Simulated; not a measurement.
# ThCl4 (I4_1/amd): S_Cl, q = −1, part 2 of 2

Wanted: the geometry of S_Cl at charge −1 in ThCl4 (I4_1/amd), and the states that it brings. We take a cell of 40 host atoms with 1 Cl taken out and 1 S put in.

Plane-wave PAW DFT, PBEsol and r2SCAN; relaxation and single points of a defect supercell at fixed charge in a uniform background.

So far: The structure; Relaxation, PBEsol.

## Step 3: Single point on the relaxed structure

Level of this step: plane-wave PAW DFT, PBEsol; single point of a charged defect supercell on the structure relaxed with PBEsol.

The relaxed structure is kept and the sampling changed to a 2×2×2 shifted mesh. This run also reports how far each state near the gap is spread.

The sampling is now a 2×2×2 shifted mesh.

File qm1.point/input.yaml:

```yaml
crystal:
  checkpoint: "../qm1.relax.run"
  host: checkpoint
total_charge: -1
basis:
  ecutwfc: 420
  xc_grid: 2
hamiltonian:
  xc: pbesol
kpoints:
  mp_grid: { grid: [2, 2, 2], shift: [0.5, 0.5, 0.5] }
scf:
  occupations: { method: fermi_dirac, width: 0.01 }
  max_iter: 60
output:
  forces: true
  eigenvalues: true
  charged_corrections:
    epsilon: [4.06, 4.06, 3.65]
    static_epsilon: [11.69, 11.69, 6.61]
    defect_position: [0.620679, 0.30619, 0.69381]
  eigenstates: { localisation: true }
  populations: true
  band_densities: [{ bands: [v1, v1] }, { bands: [c1, c1] }]
  write_density: true
  write_potential: true
  volumetric_format: npy
  elf: true
checkpoint:
  read: "../qm1.relax.run"
  write: "../qm1.point.run"
  compress: false
  write_wavefunctions: false
  write_every: 100000
```

The run is started by

```console
dft run input.yaml --threads 4 --pin off --max-ram 7536MiB --backend cpu --events-out ev --progress --plain --runs-dir out
```

Numbers of over 12 decimals in the logs are rounded to 6 here.

The program printed:

```text
[...]
crystal.checkpoint: the structure is that of <dir>, a `relax` run, at its step 5: its result, under pbesol at a charge of -1 e; 40 atoms read, 0 with a starting moment; crystal.structure_sha256 for this input is
Th: projections on atomic orbitals take those of the free atom [Xe 4f14 5d10] 5f0 6s2 6p6 6d2 7s2, of charge +0.00 (hamiltonian.pseudopotentials.projection_atoms); [...]
[...]
Crystal: 40 atoms, lattice volume = 1070.020 Å³
Basis set: ecut = 420 eV, 20853 PW (Γ), exchange–correlation on 160×160×160 points (8 copies of the dense FFT grid, shifted against one another)
Bands: 200, of which v1, the nominal top of the filled ones, is band 160 counted from 1 (159 counted from 0)
Symmetry: 1 space group operations
[...]
k-points: 4 of 8 (time reversal used)
[...]
Stability of the state it starts from, as read at its close in the unpolarized treatment: not read negative (Ritz values of 1 − χ₀K, real part plus size of imaginary part, from 1.1 to 2.1, by its mixing steps under no symmetry)
[...]
iter 1 solved again at ethr=1.28e-7 eV; its pass at ethr=3.10e-3 eV (dr2=4.11e-4 eV) is discarded
[...]
SCF iter   5: F=-138297.656991 eV  HF=-138297.656991 eV  |F-HF|=1.09e-8  |Δ(HF+E_count)|=   6.06e-8  Δρ=9.28e-7  dr2=1.89e-8  ethr=3.13e-11  ⟨swp⟩=10.0  Hψ=5412  notcnv=0
SCF 1 converged in 5 iterations: F = -138297.656991 eV  dr2 = 1.89e-8
[...]
SCF converged after 5 iterations
Free energy (F): -138297.656991 eV
[...]
Internal energy: -138297.656991 eV  (E = F + TS)
E sigma→0 (E₀):  -138297.656991 eV
Fermi energy:    6.470621 eV
[...]
--- Forces (eV/Å), atoms counted from 1 ---
  atom   1  Th    -0.00077081    -0.00324761    -0.00208941
  atom   2  Th    -0.01494674     0.00514361    -0.00028199
  [... 1 atom left out ...]
  atom   4  Th    -0.00852998    -0.00008922    -0.00227318
  [... 2 atoms left out ...]
  atom   7  Th     0.01250287    -0.01912520     0.00459284
  [... 3 atoms left out ...]
  atom  11  S     -0.00357920    -0.00733649     0.01091843
  [... 4 atoms left out ...]
  atom  16  Cl     0.00586950     0.00445784     0.00900787
  [... 2 atoms left out ...]
  atom  19  Cl    -0.00267845    -0.00328135    -0.01148941
  [... 4 atoms left out ...]
  atom  24  Cl    -0.00107663     0.01497882    -0.01498165
  [... 5 atoms left out ...]
  atom  30  Cl     0.00721615     0.00133310    -0.00385384
  [... 5 atoms left out ...]
  atom  36  Cl    -0.00036039     0.00236990     0.01033978
  [... 1 atom left out ...]
  atom  38  Cl    -0.00210800     0.00104151    -0.00433450
  atom  39  Cl    -0.00282713     0.00548357    -0.00181682
  [... 1 atom left out ...]
  max |Σ_I F_I| component: 3.77e-5 eV/Å
[...]
F Makov-Payne    = n/a  (the rows are of the electrons' constant alone; dft place-levels tells what screens the charge)
[...]
--- Band table (eV) ---
[...]
[... further k-points left out ...]
--- Löwdin populations: 40 sites ---
  site symbol       q [e]
     0     Th     11.2663
     1     Th     11.2665
  [... 1 atom left out ...]
     3     Th     11.3279
  [... 2 atoms left out ...]
     6     Th     11.3478
  [... 3 atoms left out ...]
    10      S      6.2266
  [... 4 atoms left out ...]
    15     Cl      7.1754
  [... 2 atoms left out ...]
    18     Cl      7.1664
  [... 4 atoms left out ...]
    23     Cl      7.1569
  [... 5 atoms left out ...]
    29     Cl      7.1649
  [... 5 atoms left out ...]
    35     Cl      7.1638
  [... 1 atom left out ...]
    37     Cl      7.1689
    38     Cl      7.1738
  [... 1 atom left out ...]
  spilling = 0.003273 (of n_electrons = 320.000000)
--- Band densities, each state counted as filled ---
  window                                       electrons  max residual (eV)  cut levels
  bands: [v1, v1]                               2.000000             1.8e-9           0
  bands: [c1, c1]                               2.000000             3.3e-4           0
```

Wall time 60 s (4 threads of Arm Neoverse V1, shared host); peak memory 3.7 GiB; 3.9 min of CPU time.

In the SCF lines HF is the Harris–Foulkes energy and dr2 the Hartree energy of the density residual, in eV; the loop may stop once dr2 is under the threshold and the program's other checks hold. Hψ counts applications of the Hamiltonian.

Under PBEsol at a 2×2×2 shifted mesh the largest force component on this structure is 0.02 eV/Å.

From eigenstates.tsv, first k-point; energies on the run's zero. The participation number counts the atoms that a state is spread over, of 40; bands count from 0.

```tsv
spin	band	energy (eV)	occupation	participation	largest share on	share
both	154	3.796	2.00	14.0	Cl27	0.17
both	155	3.830	2.00	16.7	Cl16	0.13
both	156	4.006	2.00	29.0	Cl9	0.06
both	157	4.513	2.00	3.4	S11	0.53
both	158	4.853	2.00	2.0	S11	0.71
both	159	5.028	2.00	2.5	S11	0.61
both	160	7.943	0.00	7.1	Th3	0.20
both	161	7.955	0.00	8.0	Th3	0.21
both	162	7.968	0.00	7.7	Th3	0.23
both	163	7.973	0.00	8.0	Th1	0.19
both	164	7.989	0.00	7.3	Th1	0.24
```

Under PBEsol at the first k-point of a 2×2×2 shifted mesh, the highest filled state is spread over 3 of 40 atoms, and the lowest empty one, 2.91 eV above it, is spread over 7 of 40 atoms.

Löwdin populations of the atoms near the centre, and their excess over far atoms of the same element, which can also hold differences between inequivalent host sites (the log counts sites from 0):

```tsv
atom	distance from the centre (Å)	electrons	excess
S11	0.03	6.227	-
Th7	2.61	11.348	0.080
Th4	2.68	11.328	0.060
Cl36	3.18	7.164	-0.014
Cl24	3.27	7.157	-0.021
Cl19	3.45	7.166	-0.011
Cl30	3.45	7.165	-0.013
Cl16	3.66	7.175	-0.002
```

Smooth density of the highest filled band in the bc plane at fractional x = 0.621, through the centre, with atoms of Th and S and Cl within 0.45 Å of it.

Values in Å⁻³, 13 rows by 16 columns, each cell a mean:
```
0.00 0.00 0.00 0.00 0.00 0.00 0.00 0.00 0.00 0.00 0.00 0.00 0.00 0.01 0.01 0.00
0.01 0.00 0.01 0.01 0.00 0.00 0.00 0.00 0.00 0.00 0.00 0.00 0.00 0.00 0.01 0.01
0.01 0.00 0.03 0.15 0.14 0.01 0.00 0.00 0.00 0.00 0.00 0.00 0.00 0.00 0.00 0.01
0.00 0.00 0.02 0.20 0.34 0.04 0.03 0.00 0.00 0.00 0.00 0.00 0.00 0.00 0.00 0.00
0.00 0.00 0.00 0.01 0.02 0.22 0.29 0.05 0.00 0.00 0.00 0.00 0.00 0.00 0.00 0.00
0.00 0.00 0.00 0.00 0.00 0.05 0.15 0.07 0.01 0.00 0.00 0.00 0.00 0.00 0.00 0.00
0.00 0.00 0.00 0.00 0.00 0.00 0.01 0.01 0.01 0.01 0.00 0.00 0.00 0.00 0.00 0.00
0.00 0.00 0.00 0.00 0.00 0.00 0.00 0.00 0.01 0.01 0.00 0.00 0.00 0.00 0.00 0.00
0.00 0.00 0.00 0.00 0.00 0.00 0.00 0.00 0.00 0.00 0.00 0.00 0.00 0.00 0.00 0.00
0.00 0.00 0.00 0.00 0.00 0.00 0.00 0.00 0.00 0.00 0.00 0.00 0.00 0.00 0.00 0.00
0.00 0.00 0.00 0.00 0.00 0.00 0.00 0.00 0.00 0.00 0.00 0.00 0.00 0.00 0.00 0.00
0.00 0.00 0.00 0.00 0.00 0.00 0.00 0.00 0.00 0.00 0.00 0.00 0.00 0.00 0.00 0.00
0.00 0.00 0.00 0.00 0.00 0.00 0.00 0.00 0.00 0.00 0.00 0.00 0.00 0.00 0.00 0.00
```
Columns run along b (11.3 Å), rows up along c (11.9 Å). Atoms in or near the plane, at fractional coordinates: Th at (0.13, 0.38), S at (0.31, 0.69), Cl at (0.94, 0.87).

Smooth density of the lowest empty band in the bc plane at fractional x = 0.621, through the centre, with atoms of Th and S and Cl within 0.45 Å of it.

Values in Å⁻³, 13 rows by 16 columns, each cell a mean:
```
0.00 0.00 0.00 0.00 0.00 0.00 0.00 0.00 0.00 0.00 0.00 0.00 0.00 0.00 0.00 0.00
0.00 0.00 0.00 0.00 0.00 0.00 0.00 0.00 0.00 0.00 0.00 0.00 0.00 0.00 0.00 0.00
0.00 0.00 0.00 0.00 0.00 0.00 0.00 0.00 0.00 0.00 0.00 0.00 0.01 0.00 0.00 0.00
0.00 0.00 0.00 0.00 0.00 0.00 0.00 0.00 0.00 0.00 0.00 0.00 0.01 0.00 0.00 0.00
0.00 0.00 0.00 0.00 0.00 0.00 0.00 0.00 0.00 0.00 0.00 0.00 0.00 0.00 0.00 0.00
0.00 0.00 0.00 0.00 0.00 0.00 0.00 0.00 0.00 0.00 0.00 0.00 0.00 0.00 0.00 0.00
0.01 0.02 0.00 0.00 0.00 0.00 0.00 0.00 0.00 0.00 0.00 0.00 0.00 0.00 0.00 0.00
0.02 0.13 0.08 0.01 0.00 0.00 0.00 0.00 0.00 0.00 0.00 0.00 0.00 0.00 0.00 0.00
0.01 0.05 0.14 0.05 0.00 0.00 0.00 0.00 0.00 0.00 0.00 0.00 0.00 0.00 0.00 0.00
0.00 0.00 0.02 0.03 0.01 0.00 0.00 0.00 0.00 0.00 0.00 0.00 0.00 0.00 0.00 0.00
0.00 0.00 0.00 0.00 0.00 0.00 0.00 0.00 0.00 0.00 0.00 0.00 0.00 0.00 0.00 0.00
0.00 0.00 0.00 0.00 0.00 0.00 0.00 0.00 0.00 0.00 0.00 0.00 0.00 0.00 0.00 0.00
0.00 0.00 0.00 0.00 0.00 0.00 0.00 0.00 0.00 0.00 0.00 0.00 0.00 0.00 0.00 0.00
```
Columns run along b (11.3 Å), rows up along c (11.9 Å). Atoms in or near the plane, at fractional coordinates: Th at (0.13, 0.38), S at (0.31, 0.69), Cl at (0.94, 0.87).

Valence density in the bc plane at fractional x = 0.621, through the centre, with atoms of Th and S and Cl within 0.45 Å of it. It is the smooth field of the valence electrons, not physical close to the nuclei.

Values in e/Å³, 13 rows by 16 columns, each cell a mean:
```
0.1 0.0 0.1 0.0 0.0 0.0 0.1 0.3 0.2 0.1 0.3 0.2 0.1 0.4 0.9 0.6
0.8 0.1 0.0 0.0 0.0 0.0 0.2 1.1 1.2 0.3 0.2 0.3 0.2 0.4 1.4 1.1
0.8 0.2 0.1 0.3 0.4 0.2 0.1 0.4 1.0 0.6 0.1 0.2 0.3 0.2 0.4 1.0
0.1 0.1 0.1 0.5 0.9 0.8 0.3 0.1 0.1 0.1 0.1 0.1 0.3 0.3 0.1 0.1
0.0 0.0 0.0 0.1 0.7 0.9 0.8 0.2 0.0 0.0 0.0 0.1 0.5 1.2 0.6 0.1
0.1 0.0 0.0 0.0 0.1 0.3 0.4 0.2 0.1 0.1 0.0 0.0 0.2 0.8 1.0 0.4
0.4 0.5 0.2 0.1 0.1 0.1 0.3 0.5 0.4 0.2 0.1 0.0 0.0 0.1 0.2 0.2
0.8 1.3 1.1 0.5 0.2 0.4 0.5 0.4 0.4 0.2 0.1 0.1 0.0 0.0 0.1 0.1
0.3 1.0 1.2 1.2 0.3 0.7 1.2 0.6 0.1 0.1 0.2 0.2 0.1 0.0 0.1 0.2
0.2 0.2 0.4 0.5 0.2 0.2 0.5 0.4 0.1 0.1 0.4 1.2 1.0 0.2 0.1 0.2
0.0 0.0 0.0 0.2 0.3 0.1 0.0 0.1 0.0 0.0 0.1 0.8 1.4 0.6 0.1 0.0
0.0 0.0 0.0 0.1 0.2 0.2 0.1 0.0 0.0 0.0 0.0 0.1 0.2 0.2 0.1 0.0
0.0 0.0 0.0 0.0 0.0 0.1 0.1 0.0 0.0 0.1 0.1 0.0 0.0 0.1 0.1 0.0
```
Columns run along b (11.3 Å), rows up along c (11.9 Å). Atoms in or near the plane, at fractional coordinates: Th at (0.13, 0.38), S at (0.31, 0.69), Cl at (0.94, 0.87).

## Step 4: Single point, r2SCAN

r2SCAN on the same structure is run to see how far the result rests on the functional, though not on the errors that semilocal functionals share; the sampling changes too, to one point at (¼, ¼, ¼), so differences hold both changes.

The sampling is now one point at (¼, ¼, ¼).

File qm1.r2scan/input.yaml:

```yaml
crystal:
  checkpoint: "../qm1.relax.run"
  host: checkpoint
total_charge: -1
basis:
  ecutwfc: 500
  xc_grid: 2
hamiltonian:
  xc: r2scan
kpoints:
  mp_grid: { grid: [1, 1, 1], shift: [0.25, 0.25, 0.25] }
scf:
  occupations: { method: fermi_dirac, width: 0.01 }
  max_iter: 60
output:
  forces: true
  eigenvalues: true
  charged_corrections:
    epsilon: [4.06, 4.06, 3.65]
    static_epsilon: [11.69, 11.69, 6.61]
    defect_position: [0.620679, 0.30619, 0.69381]
checkpoint:
  write: "../qm1.r2scan.run"
  compress: false
  write_wavefunctions: false
  write_every: 100000
```

The program printed:

```text
[...]
Crystal: 40 atoms, lattice volume = 1070.020 Å³
Basis set: ecut = 500 eV, 27159 PW (Γ), exchange–correlation on 180×180×180 points (8 copies of the dense FFT grid, shifted against one another)
Bands: 200, of which v1, the nominal top of the filled ones, is band 160 counted from 1 (159 counted from 0)
Symmetry: 1 space group operations
[...]
k-points: 1
[...]
SCF iter   1: F=—  HF=-140543.215381 eV  |F-HF|=—  |Δ(HF+E_count)|=         —  Δρ=7.87e-3  dr2=1.57e0  dr2_τ=2.40e-1  ethr=1.77e-3  ⟨swp⟩=6.0  Hψ=796  notcnv=0
[...]
SCF iter   3: F=—  HF=-140543.450643 eV  |F-HF|=—  |Δ(HF+E_count)|=   2.73e-2  Δρ=1.11e-3  dr2=1.45e-2  dr2_τ=8.48e-4  ethr=6.96e-5  ⟨swp⟩=6.0  Hψ=452  notcnv=0  defer=2
[...]
Fermi energy:    6.551219 eV
[...]
--- Forces (eV/Å), atoms counted from 1 ---
  atom   1  Th     0.01247723    -0.00838349    -0.00551236
  atom   2  Th    -0.00815273    -0.01370601     0.00893890
  [... 1 atom left out ...]
  atom   4  Th     0.00036751     0.00514338     0.00381968
  [... 2 atoms left out ...]
  atom   7  Th     0.00719890     0.00493746    -0.01259047
  [... 3 atoms left out ...]
  atom  11  S     -0.00656310    -0.00693357    -0.16735928
  [... 4 atoms left out ...]
  atom  16  Cl    -0.03780663     0.02254344    -0.16040943
  [... 2 atoms left out ...]
  atom  19  Cl     0.04472213     0.00234642     0.15351312
  [... 4 atoms left out ...]
  atom  24  Cl    -0.00073871    -0.02815043     0.16927432
  [... 5 atoms left out ...]
  atom  30  Cl    -0.03638763     0.00486851     0.15930723
  [... 5 atoms left out ...]
  atom  36  Cl     0.00151895    -0.05178993    -0.15676634
  [... 1 atom left out ...]
  atom  38  Cl     0.06263432    -0.01899422    -0.18577038
  atom  39  Cl     0.03863760     0.02502913    -0.16634218
  [... 1 atom left out ...]
  max |Σ_I F_I| component: 9.77e-4 eV/Å
[...]
--- Band table (eV) ---
[...]
[key lines of the parts left out:]
SCF converged after 9 iterations
Free energy (F): -140543.452746 eV
```

Wall time 27 s (4 threads); peak memory 2.2 GiB; 1.8 min of CPU time.

Under r2SCAN at one point at (¼, ¼, ¼) the largest force component on this structure is 0.19 eV/Å, so it isn't at rest in these settings. Filled and empty levels lie 3.32 eV apart, against 2.91 eV under PBEsol at the same k-points.

## Step 5: A variation

The same structure is run with another model, to see what that does to the forces and levels; the change is named below.

File qm1.try0/input.yaml:

```yaml
crystal:
  lattice:
    - [0.0, 8.44763865, 7.49706721]
    - [8.44763865, 0.0, 7.49706721]
    - [8.44763865, 8.44763865, 0.0]
  atoms:
    - { symbol: Th, position: [0.12589629, 0.62552538, 0.87351613] }
    - { symbol: Th, position: [0.37455939, 0.87464196, 0.12639669] }
[... 1 atom line left out ...]
    - { symbol: Th, position: [0.85618192, 0.37282426, 0.62829142] }
[... 2 atom lines left out ...]
    - { symbol: Th, position: [0.50775377, 0.49542263, 0.50554958] }
[... 3 atom lines left out ...]
    - { symbol: S, position: [0.62144416, 0.309523, 0.69192821] }
[... 1 atom line left out ...]
    - { symbol: Cl, position: [0.23856652, 0.43565702, 0.75282264] }
[... 2 atom lines left out ...]
    - { symbol: Cl, position: [1.00096767, 0.17477469, 0.50656199] }
[... 2 atom lines left out ...]
    - { symbol: Cl, position: [0.62783082, 0.94470632, 0.86923582] }
[... 4 atom lines left out ...]
    - { symbol: Cl, position: [0.75652952, 0.57927592, 0.4217493] }
[... 5 atom lines left out ...]
    - { symbol: Cl, position: [0.44004951, 0.13215638, 0.05556729] }
    - { symbol: Cl, position: [0.69453496, 0.37817223, 0.30487211] }
[... 4 atom lines left out ...]
    - { symbol: Cl, position: [0.8009408, 0.11173102, 0.88999385] }
[... 1 atom line left out ...]
    - { symbol: Cl, position: [0.42656867, 0.24797239, 0.5656804] }
    - { symbol: Cl, position: [0.68124732, 0.49480981, 0.82600055] }
    - { symbol: Cl, position: [0.93387142, 0.74515529, 0.06864579] }
  host:
    repeats: [1, 1, 1]
    atoms:
      - { symbol: Th, position: [0.125, 0.625, 0.875] }
      - { symbol: Th, position: [0.375, 0.875, 0.125] }
      # ... 38 more atoms of the perfect host
total_charge: -1
basis:
  ecutwfc: 420
  xc_grid: 2
hamiltonian:
  xc: pbesol
  hubbard: { sites: [{ species: Th, l: f, u_eff: 2.0 }], double_counting: fll }
kpoints:
  mp_grid: { grid: [1, 1, 1], shift: [0.25, 0.25, 0.25] }
scf:
  occupations: { method: fixed }
  convergence: { dr2_threshold: 1.0e-05 }
  initial_density: { chi_scale: 0.1 }
  max_iter: 60
output:
  forces: true
  eigenvalues: true
  charged_corrections:
    epsilon: [4.06, 4.06, 3.65]
    static_epsilon: [11.69, 11.69, 6.61]
    defect_position: [0.620679, 0.30619, 0.69381]
```

The program printed:

```text
[...]
Warning: scf.convergence.dr2_threshold = 1e-5 eV is looser than this run's default, which is 1e-7 eV or tighter. The error in the forces grows as the threshold's square root, so leave the key out unless less accurate forces are enough
[...]
Cl: projections on atomic orbitals take those of the free atom [Ne] 3s2 3p5, of charge +0.00 (hamiltonian.pseudopotentials.projection_atoms); the dataset's partial waves leave at most 2.1e-7 of an orbital's norm unspanned inside its sphere
S: projections on atomic orbitals take those of the free atom [Ne] 3s2 3p4, of charge +0.00 (hamiltonian.pseudopotentials.projection_atoms); the dataset's partial waves leave at most 1.6e-7 of an orbital's norm unspanned inside its sphere
[...]
Crystal: 40 atoms, lattice volume = 1070.020 Å³
Basis set: ecut = 420 eV, 20853 PW (Γ), exchange–correlation on 160×160×160 points (8 copies of the dense FFT grid, shifted against one another)
Bands: 200, of which v1, the nominal top of the filled ones, is band 160 counted from 1 (159 counted from 0)
Symmetry: 1 space group operations
[...]
k-points: 1
[...]
SCF iter   1: F=—  HF=-138313.837460 eV  |F-HF|=—  |Δ(HF+E_count)|=         —  Δρ=5.45e-2  dr2=1.12e2  ethr=3.10e-3  ⟨swp⟩=4.0  Hψ=660  notcnv=0  defer=31
[...]
SCF iter   9: F=-138292.795493 eV  HF=-138292.795493 eV  |F-HF|=2.94e-7  |Δ(HF+E_count)|=   4.41e-6  Δρ=7.12e-6  dr2=1.36e-6  ethr=2.58e-9  ⟨swp⟩=5.0  Hψ=817  notcnv=0
SCF 1 converged in 9 iterations: F = -138292.795493 eV  dr2 = 1.36e-6
[...]
SCF converged after 9 iterations
Free energy (F): -138292.795493 eV
[...]
Internal energy: -138292.795493 eV  (E = F + TS)
E sigma→0 (E₀):  -138292.795493 eV
Fermi energy:    5.109563 eV
[...]
--- Forces (eV/Å), atoms counted from 1 ---
  atom   1  Th     0.01874628    -0.00709311    -0.00670652
  atom   2  Th    -0.00564610    -0.01310861     0.00790485
  [... 1 atom left out ...]
  atom   4  Th     0.00187992     0.00583536     0.04932352
  [... 2 atoms left out ...]
  atom   7  Th     0.00536021    -0.02088084     0.01561098
  [... 3 atoms left out ...]
  atom  11  S     -0.00527517     0.08470767    -0.15277225
  [... 4 atoms left out ...]
  atom  16  Cl    -0.06992269     0.01394031    -0.05684469
  [... 2 atoms left out ...]
  atom  19  Cl     0.08695884    -0.00099981     0.05951858
  [... 4 atoms left out ...]
  atom  24  Cl    -0.00079551    -0.07141025     0.09299935
  [... 5 atoms left out ...]
  atom  30  Cl    -0.07782964    -0.00039025     0.06709923
  [... 5 atoms left out ...]
  atom  36  Cl     0.00103162    -0.08585087    -0.06072060
  [... 1 atom left out ...]
  atom  38  Cl     0.09355094    -0.00910709    -0.07024421
  atom  39  Cl     0.07040197     0.01728377    -0.06250268
  [... 1 atom left out ...]
  max |Σ_I F_I| component: 1.73e-4 eV/Å
[...]
--- Band table (eV) ---
[...]
Occupation matrices written to <dir>
```

The job ended after 19 s (4 threads; peak memory 1.6 GiB).

The run converged with other settings, drawn as a test and not checked for convergence; the results below rest on the first set.

What was changed: scf.convergence.dr2_threshold = 1e-05, hamiltonian.hubbard and scf.initial_density.chi_scale = 0.1.

From the caveats of place-levels on the PBEsol run of this state at a 2×2×2 shifted mesh, each cut to its opening words:

- charge −1: it parts from the run at its places by a charge that spreads by about 1.8 Å along one vector (1.6 Å or more is wide), by its potential at epsilon [4.06, 4.06, [...]
- charge −1: the far atoms show a dipole or second moment of the defect's charge, for which the correction takes or leaves out 0.059 eV: further moments aren't read, and [...]
- charge −1: its displacements don't fall off away from the defect: farther atoms stand 0.029 Å off the host's places

## Step 6: Results

```yaml
charge: −1
total_moment: none, the run has no spin polarisation
energy_gained_in_the_first_finished_relaxation_of_this_state_as_set_up: 1.29 eV, from the randomly displaced start
largest_displacement_from_the_ideal_sites_pbesol: 0.19 Å
neighbours_of_s11_pbesol: Th 2.59, Th 2.66, Cl 3.19, Cl 3.24, Cl 3.48, Cl 3.48 Å
move_of_s11_off_its_site: 0.03 Å
highest_filled_state_at_the_first_k_point: spread over 3 of 40 atoms
lowest_empty_state_at_the_first_k_point: 2.91 eV above it, spread over 7 of 40 atoms
```

In words: At charge −1 the cell relaxes by 1.29 eV from its start (a figure that depends in part on that start) in its first finished relaxation; after the last one (PBEsol) atoms stand up to 0.19 Å from the ideal sites; at the first k-point the highest filled state is spread over 3 of 40 atoms and the lowest empty one lies 2.91 eV above it. place-levels (PBEsol) holds charge −1 at 0 μB, and puts (0/−1) at 1.19 eV above the valence top, with a gap of 3.72 eV. The energy fell by 1.288 eV from the randomly displaced start; against the sites as typed, Th4 ends farthest off, by 0.19 Å, once the mean shift is taken out. Against a neutral run at the same places, place-levels reads the difference in charge as wide (1.82 Å where it is widest against the cell, wide from 1.62 Å); the carrier so read can be that of either run. Keep in mind: PBEsol makes the gap too small and tends to spread out bound carriers; spin–orbit coupling, which can matter with heavy atoms, is left out.

[Logs are printed without paths, hosts, clocks, repeated set-up lines and the standing remarks that a program may print on its own settings, such as how far it seeks lower states.]

[Hosts, paths, dates, database ids (printed as entryN), source tags and the programs' standing remarks are cut or masked in the printed files.]

[A defect's name tells the site on which it was built; relaxed atoms can leave that site.]

[For some hosts the program warned that the k-mesh of the response run may be too coarse for force constants and the static dielectric constant; such warnings are not shown here.]
